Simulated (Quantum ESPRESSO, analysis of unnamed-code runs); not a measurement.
# Calculated records

Migration in MgF2 (P4_2/mnm): F_i by the interstitialcy path, charge −1 (Quantum ESPRESSO). The cell holds 73 atoms: 24 Mg and 49 F. Cell: a = 9.195 Å, b = 9.195 Å, c = 9.131 Å, α = 90.0°, β = 90.0°, γ = 90.0°. It derives from MgF2 (space group P4_2/mnm). Nearest the centre at fractional (0.924, 0.299, 0.292): F73 at 0.45 Å, Mg26 at 1.98 Å, Mg37 at 2.03 Å, F6 at 2.23 Å, F40 at 2.35 Å, Mg43 at 2.46 Å, F11 at 2.52 Å, F12 at 2.65 Å. The cell carries charge −1. The calculation used Quantum ESPRESSO plane-wave DFT, PBEsol, GBRV 1.5 PBEsol potentials; relaxation of all atoms of a defect supercell at fixed charge in a uniform background (and 1 further level or step) in Quantum ESPRESSO 7.5, with cutoff 489.805 eV, 296 bands, potential files Mg: mg_pbesol_v1.4.uspp.F.UPF, F: f_pbesol_v1.4.uspp.F.UPF, valence Mg: 10.0, F: 7.0 e, potential kinds Mg: us, F: us, k points zone centre in one of its runs. The barrier forward is 0.07 eV and the barrier backward is 0.07 eV. The end less start is 0.00 eV and the hop length is 1.34 Å. The band iterations, as the log counts them are 11. It took 3 runs, 41 min in all on 4 MPI ranks of Arm Neoverse V1, shared host (the runs of this entry). The top of the band lies 0.07 eV above the start and 0.07 eV above the end. The move is shared: F45 goes 1.35 Å and F73, whose hop length is listed, 1.34 Å. The cell carries charge −1 in a uniform background.

[Hosts, paths, dates, database ids (printed as entryN), source tags and the programs' standing remarks are cut or masked in the printed files.]
